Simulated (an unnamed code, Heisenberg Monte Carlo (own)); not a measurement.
## From J_ij to an ordering temperature, by hand: CrO2

Given the computed couplings of CrO2, work out by hand what they imply, and check the program's own numbers.

Method: PBEsol with U = 2.8 eV on Cr d; plane-wave spin-polarised DFT, collinear, default PAW files, exchange couplings from one run's states, in the unnamed code.

In doubt: couplings from runs with rigid moments are approximate, which bears on exchange couplings and what follows from them.

## 1. The starting structure

Symmetry: Pnnm, No. 58, orthorhombic system. The conventional cell has a = 4.448 Å, b = 4.529 Å, c = 2.986 Å, α = 90.00°, β = 90.00°, γ = 90.00°. Nearest to Cr lie 6 O at 1.92 to 1.95 Å. Nearest to O lie 3 Cr at 1.92 to 1.95 Å. Farther neighbours and most contacts between anions are not listed.

## 2. Given

input.yaml

```yaml
crystal:
  lattice:
    - [4.4480510066, 0.0, 0.0]
    - [0.0, 4.5292350067, 0.0]
    - [0.0, 0.0, 2.985964]
  atoms:
    - { symbol: Cr, position: [0.5, 0.5, 0.5], spin: 2.0 }
    - { symbol: Cr, position: [0.0, 0.0, 0.0], spin: 2.0 }
    - { symbol: O, position: [0.792969, 0.189817, 0.5] }
    - { symbol: O, position: [0.207031, 0.810183, 0.5] }
    - { symbol: O, position: [0.707031, 0.689817, 0.0] }
    - { symbol: O, position: [0.292969, 0.310183, 0.0] }
magnetization:
  spin_polarized: true
kpoints:
  mp_grid: { grid: [6, 6, 8] }
  band_path:
    path:
      - [0.0, 0.0, 0.0]
      - [0.5, 0.0, 0.0]
      - [0.5, 0.5, 0.0]
      - [0.0, 0.5, 0.0]
      - [0.0, 0.0, 0.0]
      - [0.0, 0.0, 0.5]
      - [0.5, 0.0, 0.5]
    npoints: 11
hamiltonian:
  xc: pbesol
  hubbard:
    sites: [{ species: Cr, l: d, u_eff: 2.8, starting_ns: occupation_matrices }]
    projectors: ortho-atomic
scf:
  occupations: { method: fermi_dirac, width: 0.02 }
  lower_state_search: "off"
output:
  write_bands: true
  eigenstates:
    nscf_kmesh: { grid: [6, 6, 10] }
    top_band: c39
    exchange_couplings: { magnetic: [{ species: Cr }] }
checkpoint:
  read: ground.run
```

Started as:

```bash
dft run input.yaml --threads 4 --pin off --max-ram 8192MiB --backend cpu --events-out ev --progress --plain --runs-dir out
```

Numbers of over 12 decimals in the logs are rounded to 6 here.

The program printed:

```text
[...]
k-point 0 ↑: bands = [... 22 lower, 7.5805, 7.6118, 7.8081, 8.3176, 8.8068, 8.8619, 9.3789, 10.4617, ... 5 higher]
  k-point 1 ↑: bands = [... 22 lower, 7.2522, 7.8017, 7.8066, 8.2994, 9.1193, 9.1546, 9.2190, 10.3991, ... 5 higher]
  k-point 2 ↑: bands = [... 22 lower, 6.9927, 7.5846, 7.8722, 8.2382, 8.9790, 9.5850, 9.5992, 10.1742, ... 5 higher]
  k-point 79 ↓: bands = [... 22 lower, 8.1209, 8.1209, 12.0777, 12.0777, 12.6313, 12.6313, 13.0129, 13.0129, ... 5 higher]
Occupation matrices written to <dir>
[key lines of the parts left out:]
SCF converged after 13 iterations
Magnetization: 4.0000 μB (28.0000 up, 24.0000 down)
Free energy (F): -8938.453328 eV
Fermi energy:    9.384070 eV
```

Run time: 4.9 min. Hardware: 4 threads of Arm Neoverse V1, shared host; peak memory 1.2 GiB; 19 min of CPU time.

This run about the ferromagnetic state, at constrained moments, gave the couplings below. The convention is E = −Σ J_ij e_i·e_j over ordered pairs of unit vectors, so every pair counts twice and J > 0 favours parallel moments. The Cr atoms that carry the moments see the same couplings, so one of them stands for all; s is +1 for neighbours whose moment is parallel in this state and −1 for opposed ones.

```csv
distance (Å),neighbours z,s,J (meV)
2.99,2,+1,17.6
3.51,8,+1,14.2
4.45,2,+1,1.6
4.53,2,+1,1.22
5.36,4,+1,0.911
5.42,4,+1,0.822
5.49,8,+1,-0.207
5.97,2,+1,-0.523
```

Shells beyond 5.97 Å are left out: from this cut on the running sum stays, over the next shells, within 2.5 % of the sum out to 10.9 Å, so closeness to the program's value is partly built in; the exercise shows the formula.

## 3. Mean-field temperature

Replace the neighbours of one spin by their thermal mean, ⟨e_j⟩ = s_j m ẑ. Since each pair enters the energy twice, the spin feels E = −h e_z with h = 2 J₀ m and J₀ = Σ z s J. A classical unit vector in this field has m = L(h/k_BT), and the Langevin function starts as L(x) ≈ x/3. A solution with m ≠ 0 first appears where 2 J₀/(3 k_BT) = 1.

| distance (Å) | z × s × J | term (meV) | running J₀ (meV) | 2 J₀/3k_B (K) |
| --- | --- | --- | --- | --- |
| 2.99 | 2 × (+1) × (17.6) | 35.2 | 35.2 | 272 |
| 3.51 | 8 × (+1) × (14.2) | 114 | 149 | 1151 |
| 4.45 | 2 × (+1) × (1.6) | 3.2 | 152 | 1176 |
| 4.53 | 2 × (+1) × (1.22) | 2.44 | 154 | 1195 |
| 5.36 | 4 × (+1) × (0.911) | 3.64 | 158 | 1223 |
| 5.42 | 4 × (+1) × (0.822) | 3.29 | 161 | 1248 |
| 5.49 | 8 × (+1) × (-0.207) | -1.66 | 160 | 1236 |
| 5.97 | 2 × (+1) × (-0.523) | -1.05 | 159 | 1228 |

With k_B = 0.08617 meV/K: T = 2 × 158.7 / (3 × 0.08617) = 1228 K. The program, summing all shells, gives 1203 K.

## 4. A check against total energies

The energy of a collinear order is −Σ z s J a spin, with the signs s of that order. Summed by program over every pair out to 10.9 Å, against the free energies of self-consistent runs at a smearing of 0.02 eV (meV a magnetic atom, above «ferro ++»; q in fractions of the reciprocal vectors of the smallest cell):

| typed order | from the couplings | self-consistent | largest moment (μB) |
| --- | --- | --- | --- |
| antiferro q=(0,1/2,0) +−+− | 117 | 127 | 1.93 |
| antiferro q=(1/2,1/2,0) +−+− | 137 | 195 | 1.92 |
| antiferro q=(1/2,1/2,1/2) +−+− | 193 | 206 | 1.85 |
| antiferro q=(0,0,1/2) +−+− | 195 | 213 | 1.85 |
| antiferro +− | 224 | 281 | 1.79 |

## 5. Outcome

```yaml
j0_from_the_table: 159 meV
mean_field_temperature_by_hand: 1228 K
mean_field_temperature_of_the_program: 1203 K
```

**Reading.** The table gives J₀ = 159 meV and a mean-field temperature of 1228 K, 2.0 % from the program's value. Summed by distance, the neighbours at 3.51 Å support the order most, with 114 meV. The couplings miss the energies of the other orders by up to 30 %; leaving out the last 1 Å of pairs moves the sums by up to 0.340 meV. Fluctuations lower the estimate: 875 K by Tyablikov, 910 K by Monte Carlo (own code), smoothed heat-capacity peak and 1004 K by its susceptibility peak, against 1203 K in mean field.

Caveats: Couplings at another state differ pair by pair by 19 % of their summed size (both at constrained moments), so a Heisenberg model is only rough here. In sibling runs with other settings (the kind of rotation and strain; 1 of 7 at rigid moments) the mean-field temperature, where this order stays the lowest by its couplings, runs from 922 to 1212 K. This exercise is set only for crystals whose listed pairs give the program's mean-field value within 4 %, so that agreement is no test of the method. Temperatures are for classical spins of fixed length. The cell is a computed entry of a database, at its computed volume; whether it is the phase that this substance takes at low temperature was not checked, so the results belong to this structure alone. The program's own search for lower states was off in the run that this rests on.

[Logs and program files are shortened in this print: banners, set-up blocks, solver, clock and traceback lines can be left out without a mark of their own.]

[Logs are printed without paths, hosts, clocks, repeated set-up lines and the standing remarks that a program may print on its own settings, such as how far it seeks lower states.]

[Hosts, paths, dates, database ids (printed as entryN), source tags and the programs' standing remarks are cut or masked in the printed files.]

[Where a cell is said to come from a database of computed structures, the database is the Materials Project.]
